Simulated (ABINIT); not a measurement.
# WN2 (P-6m2): G0W0 in ABINIT against the exchange cutoff

Wanted: the cheapest exchange cutoff that holds the gap of WN2 (P-6m2).

Program: ABINIT 10.8.3. Level of theory: LDA and many-body steps on it, plane waves. Results are calculated unless marked as measured.

This is a report of a sequence of runs, with most program output left out.

## (1) Starting point

Symmetry: P-6m2, No. 187, hexagonal system. Conventional cell: a = 2.916 Å, b = 2.916 Å, c = 3.901 Å, α = 90.00°, β = 90.00°, γ = 120.00°. Nearest to W lie 6 N at 2.09 Å. Nearest to N lie 1 N at 1.42 Å and 3 W at 2.09 Å. Farther neighbours and most contacts between anions are not listed.

As a file:

```cif
data_structure
_symmetry_space_group_name_H-M 'P-6m2'
_symmetry_Int_Tables_number 187
_cell_length_a 2.9164
_cell_length_b 2.9164
_cell_length_c 3.9011
_cell_angle_alpha 90.000
_cell_angle_beta 90.000
_cell_angle_gamma 120.000
_cell_volume 28.74
loop_
_atom_site_label
_atom_site_type_symbol
_atom_site_symmetry_multiplicity
_atom_site_Wyckoff_symbol
_atom_site_fract_x
_atom_site_fract_y
_atom_site_fract_z
_atom_site_occupancy
W1 W 1 f 0.66667 0.33333 0.50000 1
N1 N 2 g 0.00000 0.00000 0.81825 1
```

The cell and positions are those that the Materials Project relaxed with its own functionals (PBE, PBE+U or r2SCAN), kept fixed. Spin-orbit coupling is left out unless a step names it.

## (2) Screening, 3×3×4 mesh, 23 bands, screening to 106.1 eV

This step: ABINIT 10.8.3; RPA screening on LDA, plane waves, norm-conserving pseudopotentials.

The RPA dielectric matrix is built and inverted for each q.

run.abi

```
acell 3*1.0 Angstrom
rprim 
  2.916411721865 -0.000000000017 0.000000000000
  -1.458205860918 2.525686639039 0.000000000000
  0.000000000000 0.000000000000 3.901108730000
ntypat 2
znucl 74 7
natom 3
typat 1 2 2
xred 
  0.666666666667 0.333333333333 0.500000000000
  0.000000000000 -0.000000000000 0.818249040000
  0.000000000000 -0.000000000000 0.181750960000
pp_dirpath "pseudos"
pseudos "W.upf, N.upf"
ecut 36
ngkpt 3 3 4
nshiftk 1
shiftk 0 0 0
kptopt 1
chksymbreak 0
istwfk *1
occopt 1
irdwfk 1
optdriver 3
nband 23
ecuteps 3.9
inclvkb 2
awtr 1
symchi 1
indata_prefix "in"
outdata_prefix "out"
tmpdata_prefix "tmp"
```

The run is started by

```
OMP_NUM_THREADS=1 mpirun -n 4 abinit run.abi > log
```

Wall time 3.6 s (4 MPI ranks of Arm Neoverse V1, shared host); peak memory 0.37 GiB; 14 s of CPU time.

This step gave:

| Quantity | Value |
| --- | --- |
| ε∞ with local fields, on this mesh, along the program's q direction | 17.08 |
| the same without local fields | 18.41 |
| plasma frequency | 33.94 eV |
| plane waves in the screening matrix | 73 |

Local fields lower ε∞ by 7 %. On a Γ-centred mesh this coarse the value itself is usually too large, while a short band sum pulls it down.

## (3) 3.6 Ha

This step: G0W0 on LDA, plane waves, norm-conserving pseudopotentials.

run.abi: that of step 2 with these lines changed.

```diff
@@ -24,8 +24,19 @@
 irdwfk 1
-optdriver 3
+optdriver 4
 nband 23
+gwcalctyp 0
+ecutsigx 3.6
+symsigma 1
+nkptgw 3
+kptgw 
+  0.3333333333 0.3333333333 0.5000000000
+  0.3333333333 0.3333333333 0.0000000000
+  0.0000000000 0.0000000000 0.0000000000
+bdgw 
+  11 14
+  11 14
+  10 14
 ecuteps 3.9
-inclvkb 2
-awtr 1
-symchi 1
+irdscr 1
+ppmodel 1
 indata_prefix "in"
```

The job ended after 2.7 s (4 MPI ranks; peak memory 0.09 GiB).

This step gave:

- G0W0 gap on the points computed: 1.914 eV
- starting gap on the mesh: 1.260 eV
- k of the valence top: 0.3333, 0.3333, 0.5
- k of the conduction bottom: 0.3333, 0.3333, 0
- Z at the valence top: 0.809
- Z at the conduction bottom: 0.819
- least direct G0W0 gap on the computed points: 2.179 eV

## (4) 7.2 Ha

run.abi: that of step 3 with these lines changed.

```diff
@@ -27,3 +27,3 @@
 gwcalctyp 0
-ecutsigx 3.6
+ecutsigx 7.2
 symsigma 1
```

The job ended after 2.8 s (4 MPI ranks; peak memory 0.09 GiB; 11 s of CPU time).

Numbers from this step:

* G0W0 gap on the points computed: 1.783 eV
* starting gap on the mesh: 1.260 eV
* k of the valence top: 0.3333, 0.3333, 0.5
* k of the conduction bottom: 0.3333, 0.3333, 0
* Z at the valence top: 0.808
* Z at the conduction bottom: 0.818
* least direct G0W0 gap on the computed points: 1.995 eV

## (5) 14.4 Ha

The self-energy is evaluated for the states that the input lists, and the levels follow from it, in one-shot runs by the linearised quasiparticle equation.

run.abi: that of step 4 with these lines changed.

```diff
@@ -27,3 +27,3 @@
 gwcalctyp 0
-ecutsigx 7.2
+ecutsigx 14.4
 symsigma 1
```

The job ended after 2.9 s (4 MPI ranks; peak memory 0.09 GiB).

This step gave:

* G0W0 gap on the points computed: 1.791 eV
* starting gap on the mesh: 1.260 eV
* k of the valence top: 0.3333, 0.3333, 0.5
* k of the conduction bottom: 0.3333, 0.3333, 0
* least direct G0W0 gap on the computed points: 2.030 eV

The gap on the mesh goes from 1.26 eV to 1.79 eV, a correction of +0.53 eV.

## (6) 25.2 Ha

run.abi: that of step 5 with these lines changed.

```diff
@@ -27,3 +27,3 @@
 gwcalctyp 0
-ecutsigx 14.4
+ecutsigx 25.2
 symsigma 1
```

Elapsed: 2.9 s, on 4 MPI ranks; peak memory 0.09 GiB; 11 s of CPU time.

This step gave:

| Property | Result |
| --- | --- |
| G0W0 gap on the points computed | 1.806 eV |
| starting gap on the mesh | 1.260 eV |
| k of the valence top | 0.3333, 0.3333, 0.5 |
| k of the conduction bottom | 0.3333, 0.3333, 0 |
| least direct G0W0 gap on the computed points | 2.049 eV |

Against the run before, the gap moves by +0.015 eV.

## (7) 36 Ha

run.abi: that of step 6 with these lines changed.

```diff
@@ -27,3 +27,3 @@
 gwcalctyp 0
-ecutsigx 25.2
+ecutsigx 36
 symsigma 1
```

Elapsed: 2.9 s, on 4 MPI ranks; peak memory 0.09 GiB.

Numbers from this step:

- G0W0 gap on the points computed: 1.808 eV
- starting gap on the mesh: 1.260 eV
- k of the valence top: 0.3333, 0.3333, 0.5
- k of the conduction bottom: 0.3333, 0.3333, 0
- least direct G0W0 gap on the computed points: 2.052 eV

Against the run before, the gap moves by +0.002 eV.

## (8) Side by side

Times are wall times on 4 MPI ranks of Arm Neoverse V1, shared host, good to a factor of about two. A run's time includes the screening step that it read.

```tsv
run	mesh	bands	screening cutoff (eV)	DFT gap (eV)	gap on the mesh (eV)	direct (eV)	ε∞ used	time
3.6 Ha	3×3×4	23	106.1	1.260	1.914	2.179	17.08	6.3 s
7.2 Ha	3×3×4	23	106.1	1.260	1.783	1.995	17.08	6.4 s
14.4 Ha	3×3×4	23	106.1	1.260	1.791	2.030	17.08	6.5 s
25.2 Ha	3×3×4	23	106.1	1.260	1.806	2.049	17.08	6.5 s
36 Ha	3×3×4	23	106.1	1.260	1.808	2.052	17.08	6.5 s
```

## (9) Results

* 3.6 Ha: 1.914 eV
* 7.2 Ha: 1.783 eV
* 14.4 Ha: 1.791 eV
* 25.2 Ha: 1.806 eV
* 36 Ha: 1.808 eV
* known limits: not at the basis limit; no spin-orbit coupling; coarse k mesh

What this shows: The setting moved: exchange cutoff. From 3.6 Ha to 36 Ha the gap moves by −0.11 eV, not steadily: it passes through 1.78 eV. It holds to 0.03 eV from 7.2 Ha on. Bands and screening cutoff are coupled, so a series along one setting does not show full convergence. Below the screening cutoff the correlation part is cut too. Bands and cutoff are finite, so the gap is not at the basis limit. The miss can reach some tenths of an eV and take either sign; the mesh is an error of its own. In the G0W0 runs levels were corrected at 3 k points alone, so a gap called «on the mesh» is the least over those, and an edge elsewhere would be missed. The 3×3×4 mesh is coarse for this cell, which bears on the long-range parts of exchange and screening. The many-body steps are scalar-relativistic: spin-orbit coupling is not in them.

[Paths, hosts, dates, memory and timing lines, banners, echoed tables and standing remarks are left out of the program output.]

[Logs are printed without paths, hosts, clocks, repeated set-up lines and the standing remarks that a program may print on its own settings, such as how far it seeks lower states.]

[Runs of the session that timed out or met a known fault of the program may be left out.]

[Hosts, paths, dates, database ids (printed as entryN), source tags and the programs' standing remarks are cut or masked in the printed files.]

[G0W0 gaps are taken among the corrected bands and points alone; a level outside them can change the order at an edge.]

[Where the unnamed code stands beside ABINIT at settings called matched, ABINIT's density can come from a denser mesh and the files from another edition; pairs whose starting gaps differed by over 0.03 eV were left out, so agreement reads better than it is.]
